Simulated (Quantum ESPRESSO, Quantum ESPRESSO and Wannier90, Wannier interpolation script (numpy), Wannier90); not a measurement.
**Strain and the Hall conductivities of MoP**

How sensitive is the Hall response of MoP to the lattice?

Method: PBE, plane waves, spinors with spin–orbit coupling; Wannier interpolation, in Quantum ESPRESSO and Wannier90.

### Step 1. The starting structure

The structure is hexagonal, space group P-6m2 (No. 187). The conventional cell has a = 3.223 Å, b = 3.223 Å, c = 3.191 Å, α = 90.00°, β = 90.00°, γ = 120.00°. Mo has 6 P at 2.45 Å nearest. P has 6 Mo at 2.45 Å nearest. Farther neighbours are not listed.

The cell is taken from the Crystallography Open Database. 

### Step 2. SCF on spinors, Quantum ESPRESSO

Without spin–orbit coupling the spin Hall conductivity of a non-magnetic crystal vanishes, so the run uses two-component states. It also sets the energy scale for the windows of the Wannier step.

scf.in reads:

```
&control
  calculation = 'scf', prefix = 'w', outdir = './tmp', pseudo_dir = './pseudo'
/
&system
  ibrav = 0, nat = 2, ntyp = 2
  ecutwfc = 68
  occupations = 'smearing', smearing = 'fd', degauss = 0.003675
  nbnd = 37
  noncolin = .true., lspinorb = .true.
/
&electrons
  conv_thr = 1e-09, mixing_beta = 0.4, mixing_mode = 'plain', electron_maxstep = 100
/
CELL_PARAMETERS angstrom
 3.22300000 0.00000000 0.00000000
 -1.61150000 2.79119988 0.00000000
 0.00000000 0.00000000 3.19100000
ATOMIC_SPECIES
 Mo 1.0 Mo.upf
 P 1.0 P.upf
ATOMIC_POSITIONS crystal
 Mo 0.00000000 0.00000000 0.00000000
 P 0.33333333 0.66666667 0.50000000
K_POINTS automatic
 8 8 7 0 0 0
```

The run is started by

```sh
> OMP_NUM_THREADS=1 mpirun -n 4 pw.x -nk 4 -in scf.in > scf.out
```

Output:

```text
[excerpt: banner, timings and solver notes left out]
Program PWSCF v.7.5 starts
     bravais-lattice index     =            0
     lattice parameter (alat)  =       6.0906  a.u.
     unit-cell volume          =     193.7201 (a.u.)^3
     number of atoms/cell      =            2
     number of atomic types    =            2
     number of electrons       =        19.00
     number of Kohn-Sham states=           37
[...]
Called by electrons:
     Called by c_bands:
     Called by *egterg:
     Called by h_psi:
                                        0.00s GPU  (     362 calls)
     General routines
     Parallel routines
=------------------------------------------------------------------------------=
   JOB DONE.
=------------------------------------------------------------------------------=
=------------------------------------------------------------------------------=
   JOB DONE.
=------------------------------------------------------------------------------=
[key lines of the parts left out:]
!    total energy              =    -154.49598041 Ry
the Fermi energy is    17.4673 ev
convergence has been achieved in   9 iterations
```

Elapsed: 16 s, on 4 MPI ranks of Arm Neoverse V1, shared host.

This step gave:

```yaml
fermi_energy: 17.47 eV
```

The run, held to time reversal, converged; its Fermi energy lies at 17.47 eV on this program's zero.

### Step 3. States on the Wannier mesh

This interface needs every point of a uniform mesh, without symmetry, and many empty states for the outer window.

nscf.in reads:

```
&control
  calculation = 'nscf', prefix = 'w', outdir = './tmp', pseudo_dir = './pseudo', verbosity = 'low'
/
&system
  ibrav = 0, nat = 2, ntyp = 2
  ecutwfc = 68
  occupations = 'smearing', smearing = 'fd', degauss = 0.003675
  nbnd = 62
  noncolin = .true., lspinorb = .true.
  nosym = .true., noinv = .true.
/
&electrons
  conv_thr = 1e-09, mixing_beta = 0.4, mixing_mode = 'plain', electron_maxstep = 100, diago_full_acc = .true.
/
CELL_PARAMETERS angstrom
 3.22300000 0.00000000 0.00000000
 -1.61150000 2.79119988 0.00000000
 0.00000000 0.00000000 3.19100000
ATOMIC_SPECIES
 Mo 1.0 Mo.upf
 P 1.0 P.upf
ATOMIC_POSITIONS crystal
 Mo 0.00000000 0.00000000 0.00000000
 P 0.33333333 0.66666667 0.50000000
K_POINTS crystal
100
 0.0000000000 0.0000000000 0.0000000000 0.01000000
 0.0000000000 0.0000000000 0.2500000000 0.01000000
 0.0000000000 0.0000000000 0.5000000000 0.01000000
 ... (the rest of the uniform mesh)
```

The run is started by

```sh
> OMP_NUM_THREADS=1 mpirun -n 4 pw.x -nk 4 -in nscf.in > nscf.out
```

Output:

```text
[excerpt: banner, timings and solver notes left out]
[banner, memory and clock lines left out]
     bravais-lattice index     =            0
     lattice parameter (alat)  =       6.0906  a.u.
     unit-cell volume          =     193.7201 (a.u.)^3
     number of atoms/cell      =            2
     number of atomic types    =            2
     number of electrons       =        19.00
     number of Kohn-Sham states=           62
     kinetic-energy cutoff     =      68.0000  Ry
     charge density cutoff     =     272.0000  Ry
[...]
Dense  grid:    14659 G-vectors     FFT dimensions: (  32,  32,  32)
     The potential is recalculated from file :
     ./tmp/w.save/charge-density
     Starting wfcs are   28 randomized atomic wfcs +   34 random wfcs
     Band Structure Calculation
     End of band structure calculation
     Number of k-points >= 100: set verbosity='high' to print the bands.
     the Fermi energy is    17.4670 ev
     (compare with:    17.4673 eV, computed in scf)
     XML data file, pseudopotentials, collected wavefunctions
                                        0.00s GPU  (    1208 calls)
                                        0.00s GPU  (    1208 calls)
```

Elapsed: 75 s, on 4 MPI ranks; 5 min of CPU time.

### Step 4. The interface to Wannier90

Overlaps between neighbouring points give spreads and the position operator; the spin matrices serve the spin current.

pw2wan.in reads:

```
&inputpp
  outdir = './tmp', prefix = 'w', seedname = 'w'
  write_mmn = .true., write_amn = .true., write_spn = .true., spn_formatted = .true.
/
```

The run is started by

```sh
> OMP_NUM_THREADS=1 mpirun -n 4 pw2wannier90.x -in pw2wan.in > pw2wannier90.out
```

Output:

```text
[excerpt: banner, timings and solver notes left out]
[banner, memory and clock lines left out]
     Reading nscf_save data
     ./tmp/w.save/
     IMPORTANT: XC functional enforced from input :
     Exchange-correlation= PBE
                           (   1   4   3   4   0   0   0)
     Any further DFT definition will be discarded
     Please, verify this is what you really want
     Reading collected, re-writing distributed wavefunctions
      Spin CASE ( non-collinear )
  Wannier mode is: standalone
  -----------------
  *** Reading nnkp
  -----------------
[...]
0.000000    0.000000    0.000000  1  1  1    1.000000
[... cut ...]
  *** Compute  A projections
  Number of local k points =      100
  AMN calculated
  ---------------
  *** Compute  M
  ---------------
  Number of local k points =      100
  MMN calculated
  ------------------
  *** Compute  Spin
  ------------------
  Number of local k points =      100
  SPIN calculated
  *** Orbital terms are not computed
  *** SHC terms are not computed
  ----------------
  *** Write bands
  ----------------
  *** Plot info is not printed
  *** Parity info is not printed
  ------------
  *** Stop pp
  ------------
     Internal routines:
     Internal routines:
```

Elapsed: 21 s, on 4 MPI ranks; 84 s of CPU time.

### Step 5. Wannier90

Wannier90 first disentangles the subspace, then fixes the gauge.

w.win reads:

```
num_wann = 26
num_bands = 54
exclude_bands = 1-8
dis_win_max = 49.99
dis_froz_max = 20.47
dis_num_iter = 200
dis_conv_tol = 1e-7
dis_mix_ratio = 0.8
num_iter = 200
conv_tol = 1e-6
conv_window = 4
num_print_cycles = 50
guiding_centres = true
spinors = true
spn_formatted = true
write_u_matrices = true
begin projections
f=0.000000,0.000000,0.000000:s;p;d
f=0.333333,0.666667,0.500000:s;p
end projections
begin unit_cell_cart
ang
 3.22300000 0.00000000 0.00000000
 -1.61150000 2.79119988 0.00000000
 0.00000000 0.00000000 3.19100000
end unit_cell_cart
begin atoms_frac
Mo 0.00000000 0.00000000 0.00000000
P 0.33333333 0.66666667 0.50000000
end atoms_frac
mp_grid = 5 5 4
begin kpoints
 0.0000000000 0.0000000000 0.0000000000
 0.0000000000 0.0000000000 0.2500000000
 0.0000000000 0.0000000000 0.5000000000
 ... (the rest of the uniform mesh)
end kpoints
```

The run is started by

```sh
> OMP_NUM_THREADS=1 mpirun -n 4 wannier90.x w > wannier90.out
```

Output:

```text
[excerpt: banners, tables of k-points and intermediate centres left out]
                                    SYSTEM
                                    ------
                              Lattice Vectors (Ang)
                    a_1     3.223000   0.000000   0.000000
                    a_2    -1.611500   2.791200   0.000000
                    a_3     0.000000   0.000000   3.191000
                   Unit Cell Volume:      28.70635  (Ang^3)
                        Reciprocal-Space Vectors (Ang^-1)
                    b_1     1.949483   1.125535  -0.000000
[...]
 All done: wannier90 exiting
```

This step gave:

* gauge-invariant spread: 23.88 Å²
* diagonal spread: 0.01737 Å²
* off-diagonal spread: 6.793 Å²
* total spread: 30.69 Å²

Interpolated by postw90 (geninterp) along a path through the zone, the model misses the run's bands near the Fermi energy by 16 meV r.m.s. (106 meV at most).

### Step 6. Berry-phase sums

Now the model is summed over the zone. Several meshes show the convergence; the finer ones use the symmetry of the state to skip equivalent points.

A script takes Wannier90's subspace and gauge as they are, with no iterations of its own, and reads the exact spin matrices. Pairs of states closer than 0.02 eV are damped in the spin and orbital sums (the key broadening serves the optics alone). Meshes are rounded to multiples of the Wannier mesh, and the results are averaged over the point group, which imposes its zeros and equalities. The key l_leaves_out drops the listed p shells from the orbital operator. 

berry.in reads:

```
seed = w
model = wannier90
reduce_mesh = true
fermi_energy = 17.46732
temperature = 300
threads = 4
electrons = 11
meshes = 30 30 24  60 60 48  95 95 76
outer_window = 3.27 49.99
frozen_window = 3.27 20.47
l_leaves_out = 2  # p shells of the metals
broadening = 0.05
plane = -0.0 -0.5 -0.5  0 1 0  0 0 1
plane_points = 61
node_window = 0.2
node_mesh = 14
```

The run is started by

```sh
> python berry.py berry.in
```

Output:

```text
Wannier interpolation of Berry-phase quantities

 bands 54, functions 26, k-points 100 (5 5 4), neighbours 8
 states in the outer window: 50 to 52; frozen: 14 to 18
 subspace: Omega_I = 23.8847 A^2 [...]; least singular value of the projections 1.13e-01; [...]; share on the trial orbitals 0.9525
 total spread 30.6948 A^2
   n      centre (A)                     spread (A^2)
   1    0.1799    0.5376   -0.0672     1.3222
   2    0.1835    0.5370   -0.0739     1.3231
   3    0.0047    0.3535    0.6692     1.3531
   4    0.0136    0.3557    0.6652     1.3525
   5   -0.5993    0.4571   -0.2774     1.3530
   6   -0.5980    0.4629   -0.2582     1.3540
[...]
sums are averaged over 24 operations of the point group (12 with time reversal)
 Fermi level of the model for 11 electrons at 300 K: 17.3811 eV (-86 meV from the typed one)
 model ready after 4 s

 anomalous Hall conductivity at the Fermi level (S/cm)
   mesh            T = 0: yz          zx          xy    |  T: yz          zx          xy       seconds   points summed
   30   30   24          0.0         0.0         0.0  |         0.0         0.0         0.0       7.4     21600
   60   60   48          0.0         0.0         0.0  |         0.0         0.0         0.0       4.7     13300
   95   95   76          0.0         0.0         0.0  |         0.0         0.0         0.0      13.5     40000
 mesh 30 30 24: spin Hall z:xy x:yz y:zx     260.4     247.7     148.2; orbital    1667.4    2460.2    3159.4; Nernst   0.000   0.000   0.000
 mesh 60 60 48: spin Hall z:xy x:yz y:zx     254.7     232.3     101.0; orbital    1674.4    2460.7    3161.1; Nernst   0.000   0.000   0.000
 mesh 95 95 76: spin Hall z:xy x:yz y:zx     254.6     235.7      91.3; orbital    1677.2    2460.5    3159.6; Nernst   0.000   0.000   0.000
 largest part removed by the averaging on the shifted mesh 30 30 24 (noise of model and mesh): ahc 1, shc 30, ohc 19

 at the Fermi level, T = 300 K: states below 11.000, density of states 0.781 /eV a cell
[...]
plasma energies xx yy zz (eV):    5.111    5.111    5.962
[...]
spin Hall conductivity ((hbar/e) S/cm); rows current, columns field
   x         0.0        0.0        0.0
             0.0        0.0      235.7
             0.0      -91.3        0.0
   y         0.0        0.0     -235.7
             0.0        0.0        0.0
            91.3        0.0        0.0
   z         0.0      254.6        0.0
          -254.6        0.0        0.0
             0.0        0.0        0.0
 orbital (atom-centred) Hall conductivity ((hbar/e) S/cm); rows current, columns field
   x         0.0        0.0        0.0
             0.0        0.0     2460.5
             0.0    -3159.6        0.0
   y         0.0        0.0    -2460.5
             0.0        0.0        0.0
          3159.6        0.0        0.0
   z         0.0     1677.2        0.0
         -1677.2        0.0        0.0
             0.0        0.0        0.0
[...]
curvature map on 61 x 61 points: largest |Omega| x y z (A^2)       12.1       28.1       48.7

 touching points of neighbouring bands within 0.2 eV: 6 found (1 s; the search isn't exhaustive)
    k (fractional)              lower band  E-EF (eV)  Chern number
   0.0000  -0.2000   0.0000       11       0.038 line or unresolved
   0.0000   0.2000   0.0000       11       0.038 line or unresolved
   0.2000   0.0000   0.0000       11       0.038 line or unresolved
  -0.2000   0.0000   0.0000       11       0.038 line or unresolved
  -0.2000   0.2000   0.0000       11       0.038 line or unresolved
   0.2000  -0.2000   0.0000       11       0.038 line or unresolved

 done after 34 s
```

Elapsed: 35 s, on 4 threads; peak memory 0.28 GiB; 2 min of CPU time.

Counting electrons on the dense mesh moves the Fermi energy by -86 meV from the typed one; the mesh and smearing of the self-consistent run and the miss of the model all enter. All sums of the script use the moved value.

The model follows the run's bands within 1.5 eV of the Fermi energy to 16 meV r.m.s. and 106 meV at worst, inside the 50 and 400 meV that were set as limits.

On the meshes from coarse to fine the spin Hall component z:xy at 300 K reads 260, 255 and 255 (hbar/e) S/cm. The last step changes it by under 1 %, so at the Fermi energy the sum has settled for this model.

T = 300 K, mesh [95, 95, 76]. The spin Hall conductivity by shift of the Fermi energy, zero at the neutral filling; values in (hbar/e) S/cm:

```
shift of the Fermi energy (eV)   z:xy   x:yz   y:zx
                         -1.50   -109   -141   -283
                         -1.35  -56.4   -313   -234
                         -1.20   -3.5   -408   -259
                         -1.05   36.2   -284   -200
                         -0.95     72  -44.5   -112
                         -0.80    111    246    239
                         -0.65   75.1    300    276
                         -0.50    121    373    299
                         -0.35    175    359    249
                         -0.20    204    297    190
                         -0.05    240    248    120
                          0.00    255    236   91.3
                          0.05    272    222     70
                          0.20    326    196   10.2
                          0.35    356    188  -23.5
                          0.50    276    179  -36.3
                          0.65    233   85.9  -21.8
                          0.80    121   21.9  -33.5
                          0.95   49.2    1.6  -52.9
                          1.05    1.1  -14.7  -36.3
                          1.20   -180  -52.8   -3.2
                          1.35   -164  -13.2     16
                          1.50  -47.9  -22.2   82.3
```

### Step 7. SCF on spinors, Quantum ESPRESSO

The cell is changed (axial strain -0.040, counted from the unstrained cell), and the chain is run anew.

The cell differs from the one that the last finished run ended in (a 3.223 → 3.289 Å, b 3.223 → 3.289 Å, c 3.191 → 3.063 Å).

Edit scf.in of step 2 so:

```diff
@@ -14,5 +14,5 @@
 CELL_PARAMETERS angstrom
- 3.22300000 0.00000000 0.00000000
- -1.61150000 2.79119988 0.00000000
- 0.00000000 0.00000000 3.19100000
+ 3.28946060 0.00000000 0.00000000
+ -1.64473030 2.84875644 0.00000000
+ 0.00000000 0.00000000 3.06336000
 ATOMIC_SPECIES
@@ -24,2 +24,2 @@
 K_POINTS automatic
- 8 8 7 0 0 0
+ 7 7 7 0 0 0
```

The run is started by

```sh
> OMP_NUM_THREADS=1 mpirun -n 4 pw.x -nk 4 -in scf.in > scf.out
```

Output:

```text
[excerpt: banner, timings and solver notes left out]
[banner, memory and clock lines left out]
     bravais-lattice index     =            0
     lattice parameter (alat)  =       6.2162  a.u.
     unit-cell volume          =     193.7201 (a.u.)^3
     number of atoms/cell      =            2
     number of atomic types    =            2
     number of electrons       =        19.00
     number of Kohn-Sham states=           37
[...]
The total energy is F=E-TS. E is the sum of the following terms:
     one-electron contribution =     -28.37707049 Ry
     hartree contribution      =      25.05350601 Ry
     xc contribution           =     -24.97097396 Ry
     ewald contribution        =    -126.19748655 Ry
     convergence has been achieved in   9 iterations
     XML data file, charge density, pseudopotentials, collected wavefunctions
                                        0.00s GPU  (     298 calls)
                                        0.00s GPU  (     298 calls)
[key lines of the parts left out:]
!    total energy              =    -154.49234075 Ry
the Fermi energy is    17.3226 ev
```

The job ended after 17 s (4 MPI ranks; 69 s of CPU time).

This step gave:

```
Fermi energy : 17.32 eV
```

The run, held to time reversal, converged; its Fermi energy lies at 17.32 eV on this program's zero.

### Step 8. Subspace and localisation

Wannier90 is run for this member, with up to 200 localisation steps.

w.win reads:

```
num_wann = 26
num_bands = 54
exclude_bands = 1-8
dis_win_max = 50.47
dis_froz_max = 20.32
dis_num_iter = 200
dis_conv_tol = 1e-7
dis_mix_ratio = 0.8
num_iter = 200
conv_tol = 1e-6
conv_window = 4
num_print_cycles = 50
guiding_centres = true
spinors = true
spn_formatted = true
write_u_matrices = true
begin projections
f=0.000000,0.000000,0.000000:s;p;d
f=0.333333,0.666667,0.500000:s;p
end projections
begin unit_cell_cart
ang
 3.28946060 0.00000000 0.00000000
 -1.64473030 2.84875644 0.00000000
 0.00000000 0.00000000 3.06336000
end unit_cell_cart
begin atoms_frac
Mo 0.00000000 0.00000000 0.00000000
P 0.33333333 0.66666667 0.50000000
end atoms_frac
mp_grid = 5 5 5
begin kpoints
 0.0000000000 0.0000000000 0.0000000000
 0.0000000000 0.0000000000 0.2000000000
 0.0000000000 0.0000000000 0.4000000000
 ... (the rest of the uniform mesh)
end kpoints
```

The run is started by

```sh
> OMP_NUM_THREADS=1 mpirun -n 4 wannier90.x w > wannier90.out
```

Output:

```text
[excerpt: banners, tables of k-points and intermediate centres left out]
                                    SYSTEM
                                    ------
                              Lattice Vectors (Ang)
                    a_1     3.289461   0.000000   0.000000
                    a_2    -1.644730   2.848756   0.000000
                    a_3     0.000000   0.000000   3.063360
                   Unit Cell Volume:      28.70635  (Ang^3)
                        Reciprocal-Space Vectors (Ang^-1)
                    b_1     1.910096   1.102794  -0.000000
[...]
 All done: wannier90 exiting
```

This step gave:

```
gauge-invariant spread : 24.21 Å²
diagonal spread        : 0.02167 Å²
off-diagonal spread    : 6.576 Å²
total spread           : 30.81 Å²
```

Interpolated by postw90 (geninterp) along a path through the zone, the model misses the run's bands near the Fermi energy by 21 meV r.m.s. (102 meV at most).

[end of part 1 of 2]

[Logs and program files are shortened in this print: banners, set-up blocks, solver, clock and traceback lines can be left out without a mark of their own.]

[Logs are printed without paths, hosts, clocks, repeated set-up lines and the standing remarks that a program may print on its own settings, such as how far it seeks lower states.]

[Hosts, paths, dates, database ids (printed as entryN), source tags and the programs' standing remarks are cut or masked in the printed files.]

[Where a cell is said to come from a database of computed structures, the database is the Materials Project.]

[Lattice constants of own cells that a recipe calls measured were typed without a cited source.]
